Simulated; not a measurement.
# AlN (P6_3mc): Al_i (6-fold void), q = +2

Aim: the structure, spin and electronic states of Al_i (6-fold void) in AlN (P6_3mc) with charge +2. The model is a cell of 72 host atoms with 1 Al put in.

Program: an electronic-structure code. Level of theory: plane-wave PAW DFT, r2SCAN; relaxation and single points of a defect supercell at fixed charge in a uniform background. Results are calculated unless marked as measured.

### Step 1. Starting point

The cell holds 73 atoms: 37 Al and 36 N. Cell: a = 9.320 Å, b = 9.320 Å, c = 9.956 Å, α = 90.0°, β = 90.0°, γ = 120.0°. It derives from AlN (space group P6_3mc). Nearest the centre at fractional (0.768, 0.717, 0.095): Al73 at 0.00 Å, N71 at 1.82 Å, Al65 at 1.82 Å, Al62 at 1.82 Å, N60 at 1.82 Å, Al70 at 1.82 Å, N68 at 1.82 Å, N39 at 2.78 Å. The cell carries charge +2.

Coordinates:

```xyz
73
Lattice="9.3196 0.0000 0.0000 -4.6598 8.0710 0.0000 0.0000 0.0000 9.9565" Properties=species:S:1:pos:R:3 pbc="T T T"
Al    1.5533    0.8968    2.4852
Al    0.0000    1.7936    4.9743
N     1.5533    0.8968    4.3848
N     0.0000    1.7936    1.8957
Al    1.5533    0.8968    7.4634
Al    0.0000    1.7936    9.9525
N     1.5533    0.8968    9.3631
N     0.0000    1.7936    6.8739
Al    0.0000    3.5871    2.4852
Al   -1.5533    4.4839    4.9743
N     0.0000    3.5871    4.3848
N    -1.5533    4.4839    1.8957
Al    0.0000    3.5871    7.4634
Al   -1.5533    4.4839    9.9525
N     0.0000    3.5871    9.3631
N    -1.5533    4.4839    6.8739
Al   -1.5533    6.2774    2.4852
Al   -3.1065    7.1742    4.9743
N    -1.5533    6.2774    4.3848
N    -3.1065    7.1742    1.8957
Al   -1.5533    6.2774    7.4634
Al   -3.1065    7.1742    9.9525
N    -1.5533    6.2774    9.3631
N    -3.1065    7.1742    6.8739
Al    4.6598    0.8968    2.4852
Al    3.1065    1.7936    4.9743
N     4.6598    0.8968    4.3848
N     3.1065    1.7936    1.8957
Al    4.6598    0.8968    7.4634
Al    3.1065    1.7936    9.9525
N     4.6598    0.8968    9.3631
N     3.1065    1.7936    6.8739
Al    3.1065    3.5871    2.4852
Al    1.5533    4.4839    4.9743
N     3.1065    3.5871    4.3848
N     1.5533    4.4839    1.8957
Al    3.1065    3.5871    7.4634
Al    1.5533    4.4839    9.9525
N     3.1065    3.5871    9.3631
N     1.5533    4.4839    6.8739
Al    1.5533    6.2774    2.4852
Al    0.0000    7.1742    4.9743
N     1.5533    6.2774    4.3848
N     0.0000    7.1742    1.8957
Al    1.5533    6.2774    7.4634
Al    0.0000    7.1742    9.9525
N     1.5533    6.2774    9.3631
N     0.0000    7.1742    6.8739
Al    7.7663    0.8968    2.4852
Al    6.2130    1.7936    4.9743
N     7.7663    0.8968    4.3848
N     6.2130    1.7936    1.8957
Al    7.7663    0.8968    7.4634
Al    6.2130    1.7936    9.9525
N     7.7663    0.8968    9.3631
N     6.2130    1.7936    6.8739
Al    6.2130    3.5871    2.4852
Al    4.6598    4.4839    4.9743
N     6.2130    3.5871    4.3848
N     4.6598    4.4839    1.8957
Al    6.2130    3.5871    7.4634
Al    4.6598    4.4839    9.9525
N     6.2130    3.5871    9.3631
N     4.6598    4.4839    6.8739
Al    4.6598    6.2774    2.4852
Al    3.1065    7.1742    4.9743
N     4.6598    6.2774    4.3848
N     3.1065    7.1742    1.8957
Al    4.6598    6.2774    7.4634
Al    3.1065    7.1742    9.9525
N     4.6598    6.2774    9.3631
N     3.1065    7.1742    6.8739
Al    3.8169    5.7908    0.9459
```

The host's dielectric constants go in as inputs: (4.49, 4.49, 4.72) for the electrons alone, (8.15, 8.15, 9.65) with the ions, computed on the host (DFPT, PBEsol, on the r2SCAN cell), and a cell off the functional's own equilibrium shifts the ionic part.

The cell's shortest repeat is 9.3 Å.

The total moment is held at 1 μB.

### Step 2. Geometry, r2SCAN

Each atom starts 0.05 Å or so off its site in a random direction: a symmetric start keeps its symmetry, and would miss off-centre moves and Jahn–Teller distortions. Forces are taken at one point at (¼, ¼, ¼). The cell holds 2 electrons fewer than the neutral one, with a uniform background that keeps it neutral on the whole. The electron count is odd, so at least one spin is unpaired; this run locks the moment at 1 μB.

qp2_M1.relax/input.yaml

```yaml
crystal:
  lattice:
    - [3.10652185, 3.0e-08, 0.0]
    - [-1.55326095, 2.69032682, 0.0]
    - [0.0, 0.0, 4.97823886]
  atoms:
    - { symbol: Al, position: [0.66666667, 0.33333333, 0.49920333] }
    - { symbol: Al, position: [0.33333333, 0.66666667, 0.99920333] }
    - { symbol: "N", position: [0.66666667, 0.33333333, 0.88079667] }
    - { symbol: "N", position: [0.33333333, 0.66666667, 0.38079667] }
  supercell: [3, 3, 2]
  defects:
    - { interstitial: { symbol: Al, position: [0.768304, 0.717485, 0.095] } }
total_charge: 2
basis:
  ecutwfc: 500
  xc_grid: 2
hamiltonian:
  xc: r2scan
  pseudopotentials: { kind: paw, paw: { folder: soft_1 } }
kpoints:
  mp_grid: { grid: [1, 1, 1], shift: [0.25, 0.25, 0.25] }
magnetization:
  spin_polarized: true
  initial_magnetization: 1
  spin_locking: { lock_magnetization: hard }
scf:
  occupations: { method: fixed }
  max_iter: 80
output:
  forces: true
  charged_corrections: { epsilon: [4.49, 4.49, 4.72], static_epsilon: [8.15, 8.15, 9.65] }
relax:
  f_tol: 0.02
  max_steps: 80
  random_displacement: { amplitude: 0.05, seed: 9110 }
checkpoint:
  write: "../qp2_M1.relax.run"
  compress: false
  write_wavefunctions: true
  write_every: 100000
```

On the command line:

```console
dft run input.yaml --threads 4 --pin off --max-ram 7536MiB --backend cpu --events-out ev --progress --plain --runs-dir out
```

Numbers of over 12 decimals in the logs are rounded to 6 here.

Log:

```text
[... repeated set-up lines and file paths are left out, and long positions are rounded to six places ...]
Warning: This run holds its total moment fixed (magnetization.spin_locking.lock_magnetization: hard) and mixes its density by anderson or broyden (scf.mixing.algorithm, typed or taken by auto). [...]
Engine: dft, aarch64-unknown-linux-gnu
Pseudopotentials: kind: paw
Pseudopotential: Al, paw, valence charge 3, recommended cutoff 500 eV (meta_gga), soft_1/Al.paw
Pseudopotential: N, paw, valence charge 5, recommended cutoff 500 eV (meta_gga), soft_1/N.paw
Functional definition: r2SCAN
  parameter k0 = 0.174
  parameter k1 = 0.065
  parameter a1 = 4.9479
  exchange = r2scan_x(k0 = k0, k1 = k1, a1 = a1)
  correlation = r2scan_c
Crystal: 73 atoms, lattice volume = 748.907 Å³
Basis set: ecut = 500 eV, 18913 PW (Γ), exchange–correlation on 144×144×150 points (8 copies of the dense FFT grid, shifted against one another)
Bands: 218, of which v1, the nominal top of the filled ones, is band 145 counted from 1 (144 counted from 0)
Symmetry: 1 space group operations
k-points: 1
Non-local potential: Al, projectors of the file, l = 0: 2, l = 1: 2, l = 2: 1
Non-local potential: N, projectors of the file, l = 0: 2, l = 1: 2, l = 2: 1
PAW form: soft (Blöchl's): semilocal exchange-correlation on the pseudo side does not see the compensation charge
PAW frozen core: Al, regenerated for the run's functional (the file was generated under x = pbe(κ = 0.804, μ = 0.219515), c = pbe(β = 0.066725))
PAW frozen core: N, regenerated for the run's functional (the file was generated under x = pbe(κ = 0.804, μ = 0.219515), c = pbe(β = 0.066725))
PAW one-centre angular grid: Al, 302 points (default); XC on 160 Gauss nodes
PAW one-centre angular grid: N, 302 points (default); XC on 160 Gauss nodes
Initial density: superposition of atomic densities (chi_scale 0.1, normalization cell, long waves kept (reshape's long-wave potential 0.18 eV rms))
Starting moments: Σ|m| = 1 μB on 73 of 73 sites
Initial wavefunctions: pseudopotential atomic-orbital guess
Functional: x = r2scan, c = r2scan; τ floored in thin density (d = 2e-4 eV/Å³)
SCF iter   1: F=—  HF=-34007.947067 eV  |F-HF|=—  |Δ(HF+E_count)|=         —  Δρ=7.07e-2 (↑7.07e-2 ↓7.06e-2)  dr2=1.84e2  dr2_τ=5.09e0  dr2_m=1.44e-1  M=1.000 μB ∫|m|=1.013 μB  β_m=1.20  ethr=3.10e-3  ⟨swp⟩=5.0  Hψ=1504  notcnv=0  defer=140
preconditioner: auto → Resta (q_TF=auto, 2.328 Å⁻¹)  ε∞=3.3  [insulator: Δε(μ)=1.197 eV  Ē_g=15.293 eV  n_scr=156 (ndim 8)  ℏωp=23.1 eV  f_vac=0.000  ε∞_Penn≈3.3]
spin=Collinear: Resta preconditioning applied to the charge; magnetization (m = ρ↑ − ρ↓) channel mixes plain (no charge-response kernel on spin).
SCF iter   2: F=—  HF=-33970.712753 eV  |F-HF|=—  |Δ(HF+E_count)|=    3.72e1  Δρ=3.60e-2 (↑3.60e-2 ↓3.60e-2)  dr2=4.89e1  dr2_τ=4.21e-1  dr2_m=2.61e-3  M=1.000 μB ∫|m|=1.109 μB  β_m=1.20  ethr=3.10e-3  ⟨swp⟩=3.0  Hψ=754  notcnv=0  defer=143  κ⁻¹=1.0e0(r=1)
SCF iter   3: F=—  HF=-33965.210267 eV  |F-HF|=—  |Δ(HF+E_count)|=    5.50e0  Δρ=1.79e-2 (↑1.79e-2 ↓1.79e-2)  dr2=6.30e0  dr2_τ=6.24e-2  dr2_m=1.59e-3  M=1.000 μB ∫|m|=1.130 μB  β_m=1.20  ethr=3.10e-3  ⟨swp⟩=3.0  Hψ=677  notcnv=0  defer=142  κ⁻¹=5.9e-2(r=2)
SCF iter   4: F=—  HF=-33965.742571 eV  |F-HF|=—  |Δ(HF+E_count)|=   5.32e-1  Δρ=1.19e-2 (↑1.19e-2 ↓1.19e-2)  dr2=2.21e0  dr2_τ=3.08e-2  dr2_m=4.36e-4  M=1.000 μB ∫|m|=1.119 μB  β_m=1.20  ethr=2.18e-3  ⟨swp⟩=2.0  Hψ=381  notcnv=0  defer=143  κ⁻¹=6.4e-3(r=3)
SCF iter   5: F=—  HF=-33965.894328 eV  |F-HF|=—  |Δ(HF+E_count)|=   1.52e-1  Δρ=1.56e-3 (↑1.49e-3 ↓1.56e-3)  dr2=5.84e-2  dr2_τ=9.53e-4  dr2_m=5.92e-4  M=1.000 μB ∫|m|=1.103 μB  β_m=1.20  ethr=7.65e-4  ⟨swp⟩=2.5  Hψ=489  notcnv=0  defer=143  κ⁻¹=1.1e-4(r=4)
SCF iter   6: F=—  HF=-33965.892625 eV  |F-HF|=—  |Δ(HF+E_count)|=   1.70e-3  Δρ=8.68e-4 (↑8.68e-4 ↓8.11e-4)  dr2=1.74e-2  dr2_τ=2.03e-4  dr2_m=2.03e-4  M=1.000 μB ∫|m|=1.103 μB  β_m=1.20  ethr=2.02e-5  ⟨swp⟩=3.0  Hψ=559  notcnv=0  defer=143  κ⁻¹=9.9e-5(r=5)
SCF iter   7: F=—  HF=-33965.894390 eV  |F-HF|=—  |Δ(HF+E_count)|=   1.76e-3  Δρ=3.31e-4 (↑3.13e-4 ↓3.31e-4)  dr2=2.03e-3  dr2_τ=2.61e-5  dr2_m=1.29e-5  M=1.000 μB ∫|m|=1.104 μB  β_m=1.20  ethr=6.02e-6  ⟨swp⟩=3.0  Hψ=595  notcnv=0  defer=143  κ⁻¹=1.1e-5(r=6)
SCF iter   8: F=—  HF=-33965.894015 eV  |F-HF|=—  |Δ(HF+E_count)|=   3.75e-4  Δρ=2.22e-4 (↑2.22e-4 ↓2.22e-4)  dr2=8.59e-4  dr2_τ=1.23e-5  dr2_m=3.57e-6  M=1.000 μB ∫|m|=1.103 μB  β_m=1.20  ethr=7.02e-7  ⟨swp⟩=2.0  Hψ=589  notcnv=0  defer=143  κ⁻¹=3.2e-6(r=7)
SCF iter   9: F=—  HF=-33965.894248 eV  |F-HF|=—  |Δ(HF+E_count)|=   2.32e-4  Δρ=5.60e-5 (↑5.42e-5 ↓5.60e-5)  dr2=9.08e-5  dr2_τ=1.03e-6  dr2_m=7.66e-7  M=1.000 μB ∫|m|=1.102 μB  β_m=1.20  ethr=2.97e-7  ⟨swp⟩=2.0  Hψ=585  notcnv=0  defer=143  κ⁻¹=3.5e-7(r=8)
SCF iter  10: F=—  HF=-33965.894252 eV  |F-HF|=—  |Δ(HF+E_count)|=   4.15e-6  Δρ=2.30e-5 (↑2.30e-5 ↓2.17e-5)  dr2=1.05e-5  dr2_τ=2.33e-7  dr2_m=7.38e-8  M=1.000 μB ∫|m|=1.102 μB  β_m=1.20  ethr=3.14e-8  ⟨swp⟩=2.0  Hψ=490  notcnv=0  defer=143  κ⁻¹=4.0e-7(r=8)
SCF iter  11: F=-33965.894249 eV  HF=-33965.894250 eV  |F-HF|=9.43e-7  |Δ(HF+E_count)|=   2.09e-6  Δρ=1.30e-5 (↑1.28e-5 ↓1.30e-5)  dr2=2.24e-6  dr2_τ=7.13e-8  dr2_m=2.25e-8  M=1.000 μB ∫|m|=1.102 μB  ethr=3.46e-9  ⟨swp⟩=3.0  Hψ=1022  notcnv=0
SCF 1 converged in 11 iterations: F = -33965.894249 eV  dr2 = 2.24e-6
  greatest PAW one-centre occupation: 0.813 electrons in one spin orbital (limit 2), on the N atom at site 59 (counted from 0), in its partial waves of l = 0
relax step   1: F+E_penalty+E_count = -33965.89424880 eV  Δ(F+E_penalty+E_count) = +0.000e0 eV  max|allowed force component| = 1.596e1 eV/Å  Δτ_max = 0.0000 Å  (11 SCF iters, dr2 threshold 1.00e-5 eV, accepted)
[... the SCF cycles and remarks between the steps are left out from here to the last step ...]
relax step   2: F+E_penalty+E_count = -33974.89097037 eV  Δ(F+E_penalty+E_count) = -8.997e0 eV  max|allowed force component| = 6.063e0 eV/Å  Δτ_max = 0.1972 Å  (8 SCF iters, dr2 threshold 1.00e-4 eV, accepted)
relax step   3: F+E_penalty+E_count = -33978.14652647 eV  Δ(F+E_penalty+E_count) = -3.256e0 eV  max|allowed force component| = 1.561e0 eV/Å  Δτ_max = 0.1973 Å  (8 SCF iters, dr2 threshold 1.00e-4 eV, accepted)
relax step   4: F+E_penalty+E_count = -33978.77299329 eV  Δ(F+E_penalty+E_count) = -6.265e-1 eV  max|allowed force component| = 1.165e0 eV/Å  Δτ_max = 0.2000 Å  (7 SCF iters, dr2 threshold 1.00e-4 eV, accepted)
[...]
SCF iter   3: F=—  HF=-33979.378945 eV  |F-HF|=—  |Δ(HF+E_count)|=   4.65e-4  Δρ=7.34e-5 (↑7.34e-5 ↓7.30e-5)  dr2=1.63e-4  dr2_τ=1.18e-6  dr2_m=1.40e-7  M=1.000 μB ∫|m|=1.109 μB  β_m=1.20  ethr=5.13e-7  ⟨swp⟩=2.5  Hψ=583  notcnv=0  defer=138  κ⁻¹=2.5e-1(r=2)
SCF iter   4: F=—  HF=-33979.378918 eV  |F-HF|=—  |Δ(HF+E_count)|=   2.73e-5  Δρ=3.75e-5 (↑3.75e-5 ↓3.74e-5)  dr2=1.88e-5  dr2_τ=1.93e-7  dr2_m=1.91e-8  M=1.000 μB ∫|m|=1.109 μB  β_m=1.20  ethr=5.63e-8  ⟨swp⟩=2.0  Hψ=540  notcnv=0  defer=138  κ⁻¹=9.2e-4(r=3)
SCF iter   5: F=—  HF=-33979.378404 eV  |F-HF|=—  |Δ(HF+E_count)|=   5.14e-4  Δρ=8.39e-6 (↑8.08e-6 ↓8.39e-6)  dr2=9.87e-7  dr2_τ=1.96e-8  dr2_m=5.49e-8  M=1.000 μB ∫|m|=1.109 μB  β_m=1.20  ethr=6.52e-9  ⟨swp⟩=2.5  Hψ=595  notcnv=0  defer=138  κ⁻¹=2.4e-4(r=4)
SCF iter   6: F=—  HF=-33979.378404 eV  |F-HF|=—  |Δ(HF+E_count)|=   4.32e-7  Δρ=3.68e-6 (↑3.57e-6 ↓3.68e-6)  dr2=2.07e-7  dr2_τ=3.49e-9  dr2_m=4.99e-9  M=1.000 μB ∫|m|=1.109 μB  β_m=1.20  ethr=3.41e-10  ⟨swp⟩=2.0  Hψ=479  notcnv=0  defer=138  κ⁻¹=9.9e-5(r=5)
SCF iter   7: F=—  HF=-33979.378404 eV  |F-HF|=—  |Δ(HF+E_count)|=   1.49e-7  Δρ=1.79e-6 (↑1.76e-6 ↓1.79e-6)  dr2=3.81e-8  dr2_τ=8.64e-10  dr2_m=6.15e-10  M=1.000 μB ∫|m|=1.109 μB  β_m=1.20  ethr=3.46e-11  ⟨swp⟩=3.5  Hψ=1023  notcnv=0  κ⁻¹=1.1e-5(r=6)
SCF iter   8: F=-33979.378404 eV  HF=-33979.378404 eV  |F-HF|=1.63e-8  |Δ(HF+E_count)|=   6.69e-8  Δρ=1.16e-6 (↑1.16e-6 ↓1.16e-6)  dr2=1.28e-8  dr2_τ=2.70e-10  dr2_m=3.29e-11  M=1.000 μB ∫|m|=1.109 μB  ethr=1.32e-11  ⟨swp⟩=3.0  Hψ=845  notcnv=0
SCF 11 converged in 8 iterations: F = -33979.378404 eV  dr2 = 1.28e-8
relax step  11: F+E_penalty+E_count = -33979.37840418 eV  Δ(F+E_penalty+E_count) = -2.738e-4 eV  max|allowed force component| = 8.816e-3 eV/Å  Δτ_max = 0.0022 Å  (8 SCF iters, accepted)
NSCF: frozen V_eff on 1 k-points
the band table was solved once a step of the walk had ended and its energy, with any forces and stress, was formed, with the checks that follow a solve (2406 applications of the Hamiltonian). They found nothing against the state; [...]
iter 1 solved again at ethr=4.46e-12 eV; its pass at ethr=3.10e-3 eV (dr2=1.29e-8 eV) is discarded
SCF iter   1: F=—  HF=-33979.378404 eV  |F-HF|=—  |Δ(HF+E_count)|=         —  Δρ=1.16e-6 (↑1.16e-6 ↓1.16e-6)  dr2=1.29e-8  dr2_τ=2.71e-10  dr2_m=3.32e-11  M=1.000 μB ∫|m|=1.109 μB  β_m=1.20  ethr=4.46e-12  ⟨swp⟩=1.0  Hψ=1212  notcnv=0
SCF iter   2: F=-33979.378404 eV  HF=-33979.378404 eV  |F-HF|=1.00e-8  |Δ(HF+E_count)|=   7.44e-9  Δρ=8.55e-7 (↑8.55e-7 ↓8.55e-7)  dr2=7.12e-9  dr2_τ=1.57e-10  dr2_m=1.54e-12  M=1.000 μB ∫|m|=1.109 μB  ethr=4.45e-12  ⟨swp⟩=2.0  Hψ=733  notcnv=0
SCF 12 converged in 2 iterations: F = -33979.378404 eV  dr2 = 7.12e-9
NSCF: frozen V_eff on 1 k-points
the band table was solved once a step of the walk had ended and its energy, with any forces and stress, was formed, with the checks that follow a solve (1552 applications of the Hamiltonian). They found nothing against the state; [...]
SCF converged after 2 iterations
Stability not checked: this state was not tested for a lower state beside it, because the mixer in use, unlike msr1, does not test its closes by its own steps (another_mixer; see scf.mixing.algorithm and scf.lower_state_search)
Magnetization: 1.0000 μB (145.0000 up, 144.0000 down)
Absolute magnetization: 1.1162 μB (∫|ρ↑−ρ↓|, with the PAW one-centre terms)
Spin contamination: 0.0044 ħ² per cell (⟨S²⟩ above its minimum at these occupations)
Per-site moments (μB) at R_I (Å): [(-1.0965495273495295e-5, 0.774660), (4.997531050853215e-5, 0.777082), (7.125078097966295e-5, 0.777082), [... 70 left out ...]
Free energy (F): -33979.378404 eV
Harris-Foulkes:  -33979.378404 eV  (|F-HF|=1.00e-8)
Internal energy: -33979.378404 eV  (E = F + TS)
E sigma→0 (E₀):  -33979.378404 eV
Fermi energy:    10.370336 (↑ 10.370336, ↓ 6.881132) eV
--- Per-component energies (eV) ---
  E_band       = 453.848532
  E_kinetic    = 5697.129275
  E_local      = -7552.261641  (includes V_loc(G=0)·N_el)
  E_nonlocal   = 1580.352260
  E_hartree    = 2825.827427
  E_xc         = -3491.374212
  E_vxc        = -4260.774457  (∫ρ·V_xc dr)
  E_paw        = -22254.527825  (= ΣΔE_a)
  E_vpaw       = -889.252576  (= ΣTr[D̂ρ^β])
  E_aug_tail   = 0.000336  (compensation charges beyond the density's cutoff)
  E_vtau       = 227.000512  (kinetic-family band-sum trace: ∫τ·v_τ [+ j·A + Jᵃ·Aᵃ] dr)
  E_ewald      = -10781.235691
  E_core_change = -3.288332  (= ΣΔE_core)
  E_smearing   = -0.000000  (= −TS)
  E_closure    = 0.000000  (closes the sum)
  E_deformation_potential = 35.148125  (in the stress; not in F)
  Σ components = -33979.378404   (vs F -33979.378404, Δ=0.00e0)
--- Forces (eV/Å), atoms counted from 1 ---
  atom   1  Al     0.00038726     0.00064385     0.00158450
  atom   2  Al     0.00052249     0.00153755     0.00331621
  [... 30 atoms left out ...]
  atom  33  Al    -0.00012241     0.00160625     0.00641179
  [... 5 atoms left out ...]
  atom  39  N      0.00005578     0.00076808     0.00591386
  [... 7 atoms left out ...]
  atom  47  N      0.00279595    -0.00076487     0.00501714
  [... 12 atoms left out ...]
  atom  60  N     -0.00276194     0.00262075     0.00247176
  [... 1 atom left out ...]
  atom  62  Al    -0.00888637    -0.00017263     0.00124593
  [... 2 atoms left out ...]
  atom  65  Al    -0.00277822    -0.00134723     0.00716285
  [... 2 atoms left out ...]
  atom  68  N      0.00090863    -0.00042874     0.00274253
  [... 1 atom left out ...]
  atom  70  Al    -0.00442797    -0.00585285     0.00163363
  atom  71  N     -0.00728779    -0.00360589     0.00562718
  [... 1 atom left out ...]
  atom  73  Al     0.00751239     0.00177787    -0.00481543
  max |Σ_I F_I| component: 4.95e-2 eV/Å
--- Charged-cell corrections in eV (Makov–Payne, q = +2.000 e, ε = [8.150, 8.150, 9.650]) ---
  F (periodic)     = -33979.378404  (uncorrected; the corrections below are reported, never added to it)
  E_corr1          = +1.051110  (monopole, q²α_M/2ε̄L, of the cell on which ε is isotropic)
  F Makov-Payne    = -33978.327294  (F + E_corr1; no measured alignment; for a localised charge, not one spread in a band: unchecked)
  no potential alignment in this run, which stands beside a crystal: run the host's input off dft write-host-input, and read the two finished runs by dft place-levels (neither reads a slab, a wire or a sheet, whose cell leaves a vacuum)
--- Band table (eV) ---
  k-point 0 ↑: bands = ["-9.0131", "-8.4654", "-8.2845", "-8.2384", [... 210 left out ...] "17.9691", "18.0347", "18.0949", "18.2099"]
  k-point 0 ↓: bands = ["-8.9521", "-8.4489", "-8.2708", "-8.2130", [... 210 left out ...] "17.9859", "18.0667", "18.1668", "18.2869"]
--- Relaxed structure (11 steps of the walk, 10 accepted, 0 SCFs on fresh bases) ---
  F+E_penalty+E_count = -33979.37840418 eV   max|allowed force component| = 8.816e-3 eV/Å
  atoms:
    - { symbol: Al, position: [0.224354, 0.112006, 0.250636] }
    - { symbol: Al, position: [0.113392, 0.222968, 0.499330] }
    [... 30 atoms left out ...]
    - { symbol: Al, position: [0.546434, 0.423566, 0.268364] }
    [... 5 atoms left out ...]
    - { symbol: N, position: [0.553652, 0.437914, 0.933927] }
    [... 7 atoms left out ...]
    - { symbol: N, position: [0.553695, 0.782892, 0.933907] }
    [... 12 atoms left out ...]
    - { symbol: N, position: [0.775300, 0.560939, 0.195515] }
    [... 1 atom left out ...]
    - { symbol: Al, position: [0.782381, 0.554034, 0.975243] }
    [... 2 atoms left out ...]
    - { symbol: Al, position: [0.912786, 0.789919, 0.268338] }
    [... 2 atoms left out ...]
    - { symbol: N, position: [0.775509, 0.880600, 0.195932] }
    [... 1 atom left out ...]
    - { symbol: Al, position: [0.782337, 0.894835, 0.975400] }
    - { symbol: N, position: [0.898547, 0.782711, 0.933897] }
    [... 1 atom left out ...]
    - { symbol: Al, position: [0.668815, 0.667496, 0.130096] }
```

Elapsed: 9.7 min, on 4 threads of Arm Neoverse N1, shared host; peak memory 2.6 GiB; 38 min of CPU time.

Step by step:

```csv
step,energy less that of the first step (eV),largest force component (eV/Å)
1,0.0000,15.9612
2,-8.9967,6.0632
3,-12.2523,1.5607
4,-12.8787,1.1652
5,-13.1245,0.9322
6,-13.3773,0.3631
7,-13.4542,0.6442
8,-13.4813,0.2296
9,-13.4839,0.0263
10,-13.4814,0.0611
11,-13.4842,0.0088
```

Relaxation step 10 was tried and not accepted.

The atoms that moved most (Å, from the sites as typed, ahead of the random displacement, the mean shift of all atoms taken out):

```csv
atom,dx,dy,dz,length
Al73,-0.699,-0.406,0.340,0.877
Al65,0.161,0.096,0.177,0.258
Al62,0.045,-0.015,-0.252,0.257
Al70,0.010,0.046,-0.251,0.255
Al38,-0.025,-0.014,-0.251,0.253
Al33,0.008,-0.171,0.177,0.246
Al41,-0.140,0.092,0.176,0.243
N71,0.062,0.037,-0.075,0.104
```

The largest force component ends at 0.0088 eV/Å, within the tolerance of 0.02 eV/Å. The energy fell by 13.48 eV, counted from the randomly displaced start.

Neighbours of Al73 at the end:

```csv
atom,distance (Å)
N60,1.839
N36,1.840
N68,1.841
Al62,2.395
Al38,2.395
Al70,2.396
Al41,2.402
Al33,2.402
Al65,2.402
```

(Part 1 of 2 ends here.)

[Logs are printed without paths, hosts, clocks, repeated set-up lines and the standing remarks that a program may print on its own settings, such as how far it seeks lower states.]

[Hosts, paths, dates, database ids (printed as entryN), source tags and the programs' standing remarks are cut or masked in the printed files.]

[A defect's name tells the site on which it was built; relaxed atoms can leave that site.]

[For some hosts the program warned that the k-mesh of the response run may be too coarse for force constants and the static dielectric constant; such warnings are not shown here.]
